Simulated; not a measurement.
**Monolayer ZrSiTe: surface electronic structure**

How far below the vacuum do the levels of monolayer ZrSiTe lie, and where along the normal do they sit? Spin–orbit coupling is left out of the bands unless a step names it.

Method: DFT, LDA, plane-wave PAW, default files, scalar-relativistic.

## (1) The starting structure

It takes space group P4/nmm (No. 129, tetragonal). The conventional cell has a = 3.690 Å, b = 3.690 Å, c = 9.560 Å, α = 90.00°, β = 90.00°, γ = 90.00°. Te has 4 Zr at 2.89 Å nearest. Nearest to Zr lie 4 Si at 2.87 Å and 4 Te at 2.89 Å. Nearest to Si lie 4 Si at 2.61 Å and 4 Zr at 2.87 Å. Farther neighbours and most contacts between anions are not listed.

## (2) The crystal that the slab is cut from

The crystal itself, as given and without relaxation, is the reference for what the surface changes.

The input, input.yaml:

```yaml
crystal:
  lattice:
    - [3.69, 0.0, 0.0]
    - [0.0, 3.69, 0.0]
    - [0.0, 0.0, 9.56]
  atoms:
    - { symbol: Te, position: [0.5, 0.0, 0.36] }
    - { symbol: Te, position: [0.0, 0.5, 0.64] }
    - { symbol: Zr, position: [0.5, 0.0, 0.77] }
    - { symbol: Zr, position: [0.0, 0.5, 0.23] }
    - { symbol: Si, position: [0.5, 0.5, 0.0] }
    - { symbol: Si, position: [0.0, 0.0, 0.0] }
kpoints:
  mp_grid: { grid: [8, 8, 4] }
scf:
  occupations: { method: fermi_dirac, width: 0.02 }
  n_extra_bands: 12
hamiltonian:
  xc: lda
  pseudopotentials: { kind: paw }
output:
  forces: true
  stress: true
  efg: { contact_densities: true }
  dos:
    projected: true
    de: 0.05
    e_range: [-30, 12]
    nscf_kmesh: { grid: [12, 12, 4] }
```

Run with:

```console
$ dft run input.yaml --threads 2 --pin off --max-ram 6144MiB --backend cpu --events-out ev --progress --plain --runs-dir out
```

Numbers of over 12 decimals in the logs are rounded to 6 here.

The program printed:

```text
scf.n_extra_bands = 12 over 32 filled bands (N_el = 64.0): the run solves 44 bands
Zr, Te: output.efg is read without spin–orbit coupling, which moves field gradients at and beside such atoms by some per cent and up to a factor of two; PAW files take it under magnetization.noncollinear and magnetization.spin_orbit
Engine: dft, aarch64-unknown-linux-gnu
Pseudopotentials: kind: paw
Pseudopotential: Te, paw, valence charge 16, recommended cutoff 420 eV (normal), Te.paw
Pseudopotential: Zr, paw, valence charge 12, recommended cutoff 420 eV (normal), Zr.paw
Pseudopotential: Si, paw, valence charge 4, recommended cutoff 420 eV (normal), Si.paw
Functional definition: SPW92
  exchange = slater_x
  correlation = pw_c
Crystal: 6 atoms, lattice volume = 130.170 Å³
Basis set: ecut = 420 eV, 2511 PW (Γ)
Bands: 44, of which v1, the nominal top of the filled ones, is band 32 counted from 1 (31 counted from 0)
Symmetry: 16 space group operations
Space group: P4/nmm (ITA 129), of the structure as read, at distance tolerance 5.1e-5 Å
k-points: 45 of 256
Non-local potential: Te, projectors of the file, l = 0: 2, l = 1: 2, l = 2: 2, l = 3: 2
Non-local potential: Zr, projectors of the file, l = 0: 3, l = 1: 2, l = 2: 2, l = 3: 2
Non-local potential: Si, projectors of the file, l = 0: 2, l = 1: 2, l = 2: 2
PAW form: soft (Blöchl's): semilocal exchange-correlation on the pseudo side does not see the compensation charge
PAW frozen core: Te, regenerated for the run's functional, and the local potential with it (the file was generated under x = pbe(κ = 0.804, μ = 0.219515), c = pbe(β = 0.066725))
PAW frozen core: Zr, regenerated for the run's functional, and the local potential with it (the file was generated under x = pbe(κ = 0.804, μ = 0.219515), c = pbe(β = 0.066725))
PAW frozen core: Si, regenerated for the run's functional, and the local potential with it (the file was generated under x = pbe(κ = 0.804, μ = 0.219515), c = pbe(β = 0.066725))
PAW one-centre angular grid: Te, 590 points (default); XC on 64 Gauss nodes
PAW one-centre angular grid: Zr, 590 points (default); XC on 64 Gauss nodes
PAW one-centre angular grid: Si, 110 points (default); XC on 64 Gauss nodes
Initial density: superposition of atomic densities (neutral atoms: chi_scale 0, normalization atom), corrected by the library's trained network
Initial wavefunctions: pseudopotential atomic-orbital guess
Functional: x = slater, c = lda
SCF iter   1: F=—  HF=-23031.824895 eV  |F-HF|=—  |Δ(HF+E_count)|=         —  Δρ=5.70e-3  dr2=4.82e-2  ethr=1.77e-3  ⟨swp⟩=6.3  Hψ=8810  notcnv=0  defer=14
preconditioner: auto → Resta (q_TF=auto, 2.424 Å⁻¹)  ε∞=5.9  [insulator: Δε(μ)=0.139 eV  Ē_g=7.798 eV  σ=0.020 eV  W_gap=0.94  n_scr=30 (ndim 8)  ℏωp=17.2 eV  f_vac=0.000  D(μ)=0.24/eV (n_scr^D=0)  ε∞_Penn≈5.9]
SCF iter   2: F=—  HF=-23031.818846 eV  |F-HF|=—  |Δ(HF+E_count)|=   6.05e-3  Δρ=3.05e-3  dr2=9.13e-3  ethr=7.52e-5  ⟨swp⟩=2.0  Hψ=2655  notcnv=0  defer=186
SCF iter   3: F=—  HF=-23031.817795 eV  |F-HF|=—  |Δ(HF+E_count)|=   1.05e-3  Δρ=4.83e-4  dr2=3.30e-4  ethr=1.43e-5  ⟨swp⟩=2.4  Hψ=2856  notcnv=0  defer=196
SCF iter   4: F=—  HF=-23031.817754 eV  |F-HF|=—  |Δ(HF+E_count)|=   4.05e-5  Δρ=7.92e-5  dr2=1.51e-5  ethr=5.16e-7  ⟨swp⟩=2.0  Hψ=2427  notcnv=0  defer=196
SCF iter   5: F=—  HF=-23031.817750 eV  |F-HF|=—  |Δ(HF+E_count)|=   4.40e-6  Δρ=2.89e-5  dr2=1.31e-6  ethr=2.36e-8  ⟨swp⟩=2.1  Hψ=3151  notcnv=0  defer=196
SCF iter   6: F=-23031.817750 eV  HF=-23031.817750 eV  |F-HF|=1.24e-8  |Δ(HF+E_count)|=   1.12e-7  Δρ=5.05e-6  dr2=4.06e-8  ethr=1.56e-10  ⟨swp⟩=9.4  Hψ=10001  notcnv=0
SCF 1 converged in 6 iterations: F = -23031.817750 eV  dr2 = 4.06e-8
  greatest PAW one-centre occupation: 0.999 electrons in one spin orbital (limit 2), on the Te atom at site 1 (counted from 0), in its partial waves of l = 2
NSCF: frozen V_eff on 84 k-points
SCF converged after 6 iterations
Free energy (F): -23031.817750 eV
Harris-Foulkes:  -23031.817750 eV  (|F-HF|=1.24e-8)
Internal energy: -23031.817321 eV  (E = F + TS)
E sigma→0 (E₀):  -23031.817536 eV
Entropy (-TS):   -0.000428 eV (-0.071 meV/atom)
Fermi energy:    11.987938 eV
--- Per-component energies (eV) ---
  E_band       = -621.053883
  E_kinetic    = 1115.602338
  E_local      = -4224.876976  (includes V_loc(G=0)·N_el)
  E_nonlocal   = -388.427327
  E_hartree    = 2253.258074
  E_xc         = -682.222699
  E_vxc        = -690.519236  (∫ρ·V_xc dr)
  E_paw        = -15691.384290  (= ΣΔE_a)
  E_vpaw       = -939.352935  (= ΣTr[D̂ρ^β])
  E_aug_tail   = -0.000312  (compensation charges beyond the density's cutoff)
  E_ewald      = -5416.032917
  E_core_change = 2.266786  (= ΣΔE_core)
  E_smearing   = -0.000428  (= −TS)
  E_closure    = -0.000000  (closes the sum)
  Σ components = -23031.817750   (vs F -23031.817750, Δ=0.00e0)
--- Forces (eV/Å), atoms counted from 1 ---
  atom   1  Te     0.00000000     0.00000000     0.12377099
  atom   2  Te     0.00000000     0.00000000    -0.12377099
  atom   3  Zr     0.00000000     0.00000000     0.95163214
  atom   4  Zr     0.00000000     0.00000000    -0.95163214
  atom   5  Si     0.00000000     0.00000000     0.00000000
  atom   6  Si     0.00000000     0.00000000    -0.00000000
  max |Σ_I F_I| component: 1.11e-16 eV/Å
--- Stress (GPa, compression-positive) ---
       -3.343216       0.000000       0.000000
        0.000000      -3.343216       0.000000
        0.000000       0.000000      -7.198684
  P = ⅓ Tr σ = -4.6284 GPa (-46.284 kbar)
--- PAW observables at the nuclei: V_zz in 10²¹ V/m², potentials from the cell's mean, atoms counted from 1 ---
  atom   1  Te V_zz =    +2.345188   η = 0.0000   by run symmetry: allowed
            electrostatic potential = -8651.036103 V   contact ρ = 1462944.411729 e/Å³
  atom   2  Te V_zz =    +2.345188   η = 0.0000   by run symmetry: allowed
            electrostatic potential = -8651.036103 V   contact ρ = 1462944.411729 e/Å³
  atom   3  Zr V_zz =    +3.220466   η = 0.0000   by run symmetry: allowed
            electrostatic potential = -5926.518751 V   contact ρ = 488366.564812 e/Å³
  atom   4  Zr V_zz =    +3.220466   η = 0.0000   by run symmetry: allowed
            electrostatic potential = -5926.518751 V   contact ρ = 488366.564812 e/Å³
  atom   5  Si V_zz =    -5.034937   η = 0.0000   by run symmetry: allowed
            electrostatic potential = -1365.073211 V   contact ρ = 12693.615434 e/Å³
  atom   6  Si V_zz =    -5.034937   η = 0.0000   by run symmetry: allowed
            electrostatic potential = -1365.073211 V   contact ρ = 12693.615434 e/Å³
--- Band table (eV; the first three rows and the last of 45) ---
  k-point 0: bands = [... 28 lower, 10.4563, 10.7303, 10.8557, 10.8557, 12.6965, 13.1859, 13.6828, 13.7678, ... 8 higher]
  k-point 1: bands = [... 28 lower, 10.2494, 10.4073, 11.0514, 11.0514, 12.7457, 13.0925, 13.6853, 13.7651, ... 8 higher]
  k-point 2: bands = [... 28 lower, 10.0857, 10.1300, 11.1868, 11.1868, 12.7966, 13.2861, 13.3767, 13.6881, ... 8 higher]
  k-point 44: bands = [... 28 lower, 9.3823, 9.3823, 10.3538, 10.3538, 12.8338, 12.8338, 15.1366, 15.1366, ... 8 higher]
```

Elapsed: 20 s, on 2 threads of Arm Neoverse V1, shared host; peak memory 0.58 GiB; 38 s of CPU time.

The column dr2 measures how far the density is from self-consistency, as an energy; F and HF (Harris–Foulkes) agree once it is small.

Numbers from this step:

- free energy: -23031.8177 eV
- energy at zero smearing: -23031.8175 eV
- Fermi energy: 11.99 eV
- symmetry operations: 16
- pressure: -4.628 GPa
- gap on the k-mesh: 0.1493 eV
- zero of energy: valence-band maximum
- share of occupied states in no projected shell: 0.0072 of the occupied states in the window

Maxima picked by a test of local sharpness, so broad peaks and shoulders can be missing; peaks within 0.45 eV of a curve's cut are left out. Valence peaks, by row:

| photon energy (eV) | binding energy (eV) | height (% of the maximum within 13 eV) | main shell | its share (%) |
| --- | --- | --- | --- | --- |
| 21.2 | 6.838 | 5.824 | Zr 4d | 74.65 |
| 21.2 | 4.888 | 51.2 | Te 5p | 57.3 |
| 21.2 | 3.538 | 54.7 | Zr 4d | 52.31 |
| 21.2 | 2.038 | 91.96 | Zr 4d | 63.06 |
| 21.2 | 1.588 | 100 | Zr 4d | 75.69 |
| 100 | 27.04 | 135.2 | Zr 4p | 97.2 |
| 100 | 11.24 | 65.69 | Te 5s | 88.02 |
| 100 | 10.19 | 30.12 | Si 3s | 61.97 |
| 100 | 6.938 | 32.5 | Si 3s | 69.16 |
| 100 | 4.838 | 47.58 | Si 3p | 43.8 |
| 100 | 3.588 | 51.67 | Si 3p | 51.5 |
| 100 | 2.338 | 77.31 | Si 3p | 62.57 |
| 100 | 1.538 | 100 | Si 3p | 73.85 |
| 600 | 27.04 | 466.5 | Zr 4p | 99.55 |
| 600 | 11.19 | 57.96 | Te 5s | 81.43 |
| 600 | 6.888 | 15.71 | Si 3s | 60.31 |
| 600 | 4.888 | 55.93 | Te 5p | 51.46 |
| 600 | 3.538 | 58.39 | Te 5p | 42.11 |
| 600 | 2.088 | 91.32 | Zr 4d | 52.38 |
| 600 | 1.588 | 100 | Zr 4d | 63.45 |
| 1487 | 27.04 | 710.1 | Zr 4p | 99.61 |
| 1487 | 11.24 | 90.23 | Te 5s | 89.05 |
| 1487 | 6.888 | 16.05 | Si 3s | 67.46 |
| 1487 | 4.888 | 74.08 | Te 5p | 70.38 |
| 1487 | 3.588 | 70.52 | Te 5p | 63.79 |
| 1487 | 2.188 | 100 | Te 5p | 60.51 |
| 8048 | 27.04 | 270.6 | Zr 4p | 99.38 |
| 8048 | 11.24 | 100 | Te 5s | 96.3 |
| 8048 | 6.888 | 6.197 | Si 3s | 70.53 |
| 8048 | 4.888 | 40.2 | Te 5p | 81.39 |
| 8048 | 3.638 | 35.27 | Te 5p | 79.95 |
| 8048 | 2.288 | 44.72 | Te 5p | 84.83 |

Recipe: projected DOS times atomic cross section and asymmetry factor (linear light, 30° from the polarisation), occupied states only, Fermi edge at 20 K, a Lorentzian width of 0.1 eV growing by 0.03 eV per eV of binding energy, and a resolution of 0.35 eV. Curves are cut 10 eV under the photon energy, above any shell that the free atom's threshold puts out of reach, or at the lower edge of the window: 11.2 eV at 21.2 eV, 28.6 eV at 100 eV, 28.6 eV at 600 eV, 28.6 eV at 1486.7 eV and 28.6 eV at 8047.8 eV. Matrix elements of the solid and inelastic losses aren't modelled, nor non-dipole terms, which matter above 3 keV.

Share of each shell in the spectrum's area (%), by photon energy:

| shell | 21.2 eV | 100 eV | 600 eV | 1486.7 eV | 8047.8 eV |
| --- | --- | --- | --- | --- | --- |
| Te 5s | 0.1 | 12.6 | 6.4 | 7.9 | 20.9 |
| Te 5p | 34.2 | 6.5 | 10.2 | 13.4 | 18.4 |
| Zr 4p | 0.0 | 26.9 | 59.1 | 65.4 | 54.5 |
| Zr 4d | 62.9 | 4.9 | 16.1 | 7.8 | 1.1 |
| Si 3s | 1.0 | 17.1 | 4.5 | 3.7 | 3.3 |
| Si 3p | 1.6 | 30.2 | 2.9 | 1.0 | 0.1 |

Cross sections used, in Mb an electron:

| shell | 21.2 eV | 100 eV | 600 eV | 1486.7 eV | 8047.8 eV |
| --- | --- | --- | --- | --- | --- |
| Te 5s | 0.034 | 0.042 | 0.0039 | 8.4e-4 | 3.3e-5 |
| Te 5p | 1.4 | 0.020 | 0.0028 | 6.2e-4 | 1.4e-5 |
| Zr 4p | - | 0.067 | 0.012 | 0.0024 | 3.5e-5 |
| Zr 4d | 5.5 | 0.029 | 0.0064 | 5.6e-4 | 1.5e-6 |
| Si 3s | 0.13 | 0.076 | 0.0037 | 5.3e-4 | 7.1e-6 |
| Si 3p | 0.15 | 0.070 | 0.0013 | 8.8e-5 | 2.4e-7 |

## (3) Relaxing the atoms

System of this step: ZrSiTe. The cell holds 6 atoms: 2 Te, 2 Zr and 2 Si. Its edges and angles: a = 3.690 Å, b = 3.690 Å, c = 21.883 Å, α = 90.0°, β = 90.0°, γ = 90.0°. It derives from ZrSiTe. How the cell was made: sheets cut from a layered crystal; 1 sheet. Regions: L1, 1 atom (1 Te); L2, 1 atom (1 Zr); L3, 2 atoms (2 Si); rest, 2 atoms (1 Zr and 1 Te). Vacuum lies along c.

Levels and vacuum steps follow bond lengths, so the atoms are relaxed first. A dispersion term is on. Its parameters are those fitted for PBE, a rough choice beside LDA, which binds strongly by itself.

The input, input.yaml:

```yaml
crystal:
  lattice:
    - [3.69, 0.0, 0.0]
    - [0.0, 3.69, 0.0]
    - [0.0, 0.0, 21.8832]
  atoms:
    - { symbol: Te, position: [0.5, 0.0, 0.657271331] }
    - { symbol: Zr, position: [0.0, 0.5, 0.600478906] }
    - { symbol: Si, position: [0.5, 0.5, 0.5] }
    - { symbol: Si, position: [0.0, 0.0, 0.5] }
    - { symbol: Zr, position: [0.5, 0.0, 0.399521094] }
    - { symbol: Te, position: [0.0, 0.5, 0.342728669] }
kpoints:
  mp_grid: { grid: [6, 6, 1] }
scf:
  occupations: { method: fermi_dirac, width: 0.02 }
  n_extra_bands: 8
hamiltonian:
  xc: lda
  pseudopotentials: { kind: paw }
  dispersion: d3bj
output:
  forces: true
  write_potential: true
  volumetric_format: []
relax:
  f_tol: 0.03
  max_steps: 45
```

The program printed:

```text
Warning: the engine holds no damping parameters fitted to this dispersion correction and functional, so the run takes those fitted to pbe (hamiltonian.dispersion, under Limitations)
[...]
Crystal: 6 atoms, lattice volume = 297.964 Å³
Basis set: ecut = 420 eV, 5825 PW (Γ)
Bands: 40, of which v1, the nominal top of the filled ones, is band 32 counted from 1 (31 counted from 0)
Symmetry: 16 space group operations
[...]
k-points: 10 of 36
[...]
SCF iter   1: F=—  HF=-23033.800147 eV  |F-HF|=—  |Δ(HF+E_count)|=         —  Δρ=4.08e-3  dr2=4.22e-2  ethr=1.77e-3  ⟨swp⟩=9.0  Hψ=1962  notcnv=0  defer=2
[...]
SCF iter   6: F=-23033.797469 eV  HF=-23033.797465 eV  |F-HF|=3.26e-6  |Δ(HF+E_count)|=   9.05e-6  Δρ=3.03e-5  dr2=1.01e-5  ethr=3.52e-8  ⟨swp⟩=11.0  Hψ=3414  notcnv=0
SCF 1 converged in 6 iterations: F = -23033.797469 eV  dr2 = 1.01e-5
[...]
relax step   1: F+E_penalty+E_count = -23033.79746875 eV  Δ(F+E_penalty+E_count) = +0.000e0 eV  max|allowed force component| = 1.474e0 eV/Å  Δτ_max = 0.0000 Å  (6 SCF iters, dr2 threshold 2.25e-5 eV, accepted)
[...]
iter 1 solved again at ethr=5.95e-4 eV; its pass at ethr=3.10e-3 eV (dr2=3.81e-1 eV) is discarded
[...]
SCF iter   6: F=-23033.852526 eV  HF=-23033.852525 eV  |F-HF|=1.03e-6  |Δ(HF+E_count)|=   1.12e-5  Δρ=3.86e-5  dr2=1.29e-5  ethr=1.11e-7  ⟨swp⟩=12.8  Hψ=3818  notcnv=0
SCF 2 converged in 6 iterations: F = -23033.852526 eV  dr2 = 1.29e-5
relax step   2: F+E_penalty+E_count = -23033.85252618 eV  Δ(F+E_penalty+E_count) = -5.506e-2 eV  max|allowed force component| = 1.523e0 eV/Å  Δτ_max = 0.1948 Å  (6 SCF iters, dr2 threshold 1.00e-4 eV, accepted)
SCF iter   1: F=—  HF=-23033.997635 eV  |F-HF|=—  |Δ(HF+E_count)|=         —  Δρ=2.76e-3  dr2=4.05e-2  ethr=1.29e-3  ⟨swp⟩=4.5  Hψ=930  notcnv=0  defer=21
[...]
SCF iter   5: F=-23033.987980 eV  HF=-23033.987982 eV  |F-HF|=1.61e-6  |Δ(HF+E_count)|=   1.44e-5  Δρ=4.14e-5  dr2=8.51e-6  ethr=1.56e-7  ⟨swp⟩=11.4  Hψ=3469  notcnv=0
SCF 3 converged in 5 iterations: F = -23033.987980 eV  dr2 = 8.51e-6
relax step   3: F+E_penalty+E_count = -23033.98798033 eV  Δ(F+E_penalty+E_count) = -1.355e-1 eV  max|allowed force component| = 7.356e-2 eV/Å  Δτ_max = 0.0710 Å  (5 SCF iters, dr2 threshold 1.00e-4 eV, accepted)
SCF iter   1: F=—  HF=-23033.989982 eV  |F-HF|=—  |Δ(HF+E_count)|=         —  Δρ=5.30e-4  dr2=2.66e-3  ethr=3.22e-5  ⟨swp⟩=3.8  Hψ=841  notcnv=0  defer=23
[...]
SCF iter   6: F=-23033.989353 eV  HF=-23033.989353 eV  |F-HF|=2.35e-8  |Δ(HF+E_count)|=   1.61e-9  Δρ=3.21e-6  dr2=5.83e-8  ethr=1.56e-10  ⟨swp⟩=10.7  Hψ=2814  notcnv=0
SCF 4 converged in 6 iterations: F = -23033.989353 eV  dr2 = 5.83e-8
relax step   4: F+E_penalty+E_count = -23033.98935293 eV  Δ(F+E_penalty+E_count) = -1.373e-3 eV  max|allowed force component| = 7.445e-3 eV/Å  Δτ_max = 0.0184 Å  (6 SCF iters, accepted)
NSCF: frozen V_eff on 10 k-points
the band table was solved once a step of the walk had ended and its energy, with any forces and stress, was formed, with the checks that follow a solve (2087 applications of the Hamiltonian). They found nothing against the state; the energy, forces and stress were not computed again (output.eigenvalues in the input reference)
WARN: The output density's exchange-correlation potential varies sharply where the density is thin. Do not read a vacuum level from v_tot or v_xc, or from such a field of the output density. On a cell that repeats whose density bears no net charge and no dipole along the vacuum's axis use v_es (v_loc + v_h of the components); under efield.dipole_correction with no amplitude use v_es + v_field, which holds any externa [...]
SCF converged after 6 iterations
Free energy (F): -23033.989353 eV
[...]
Internal energy: -23033.989353 eV  (E = F + TS)
E sigma→0 (E₀):  -23033.989353 eV
Entropy (-TS):   -0.000000 eV (-0.000 meV/atom)
Fermi energy:    2.376887 eV
[...]
--- Forces (eV/Å), atoms counted from 1 ---
  atom   1  Te    -0.00000000    -0.00000000    -0.00744500
  atom   2  Zr     0.00000000    -0.00000000    -0.00483678
  atom   3  Si     0.00000000     0.00000000     0.00000000
  atom   4  Si    -0.00000000     0.00000000    -0.00000000
  atom   5  Zr    -0.00000000    -0.00000000     0.00483678
  atom   6  Te    -0.00000000    -0.00000000     0.00744500
  max |Σ_I F_I| component: 8.67e-19 eV/Å
--- Band table (eV; the first three rows and the last of 10) ---
  k-point 0: bands = [... 28 lower, 1.1858, 1.1858, 1.5395, 1.5395, 3.5393, 3.7029, 4.2424, 4.3786, ... 4 higher]
  k-point 1: bands = [... 28 lower, 1.0741, 1.1981, 1.2516, 1.7739, 3.5421, 3.5469, 3.9963, 4.7266, ... 4 higher]
  k-point 2: bands = [... 28 lower, 0.9920, 1.1011, 1.2023, 2.0119, 2.7352, 3.1205, 4.6173, 4.7899, ... 4 higher]
  k-point 9: bands = [... 28 lower, 0.2785, 0.2785, 0.8369, 0.8369, 3.9674, 3.9674, 5.6612, 5.6612, ... 4 higher]
--- Relaxed structure (4 steps of the walk, 4 accepted, 0 SCFs on fresh bases) ---
  F+E_penalty+E_count = -23033.98935293 eV   max|allowed force component| = 7.445e-3 eV/Å
  atoms:
    - { symbol: Te, position: [0.500000, 0, 0.652456] }
    - { symbol: Zr, position: [0, 0.500000, 0.594692] }
    - { symbol: Si, position: [0.500000, 0.500000, 0.5] }
    - { symbol: Si, position: [0, 0, 0.5] }
    - { symbol: Zr, position: [0.500000, 0, 0.405308] }
    - { symbol: Te, position: [0, 0.500000, 0.347544] }
```

The job ended after 14 s (2 threads; peak memory 0.55 GiB; 27 s of CPU time).

The steps of the relaxation:

| step | energy less that of the first step (eV) | largest force component (eV/Å) |
| --- | --- | --- |
| 1 | 0.0000 | 1.4736 |
| 2 | -0.0551 | 1.5232 |
| 3 | -0.1905 | 0.0736 |
| 4 | -0.1919 | 0.0074 |

Forces are held to the 16 operations that the run works with; a distortion that breaks them can't arise in this run.

The atoms that moved most (Å):

| atom | dx | dy | dz | length |
| --- | --- | --- | --- | --- |
| Zr2 | 0.000 | 0.000 | -0.127 | 0.127 |
| Zr5 | 0.000 | 0.000 | 0.127 | 0.127 |
| Te6 | 0.000 | 0.000 | 0.105 | 0.105 |
| Te1 | 0.000 | 0.000 | -0.105 | 0.105 |

The relaxed structure:

```xyz
6
Lattice="3.6900 0.0000 0.0000 0.0000 3.6900 0.0000 0.0000 0.0000 21.8832" Properties=species:S:1:pos:R:3
Te    1.8450    0.0000   14.2778
Zr    0.0000    1.8450   13.0138
Si    1.8450    1.8450   10.9416
Si    0.0000    0.0000   10.9416
Zr    1.8450    0.0000    8.8694
Te    0.0000    1.8450    7.6054
```

Numbers from this step:

```
free energy               : -23033.9894 eV
Fermi energy              : 2.377 eV
work function, upper face : 4.911 eV
work function, lower face : 4.911 eV
```

The relaxation ends 32 meV an atom lower, with a largest force component of 0.0074 eV/Å.

(Continued in part 2 of 4.)

[Logs are printed without paths, hosts, clocks, repeated set-up lines and the standing remarks that a program may print on its own settings, such as how far it seeks lower states.]

[Hosts, paths, dates, database ids (printed as entryN), source tags and the programs' standing remarks are cut or masked in the printed files.]

[Maps of the electrostatic potential energy from the program leave out the sawtooth potential of an applied field or a dipole correction, so their vacuum need not be flat; work functions include it.]
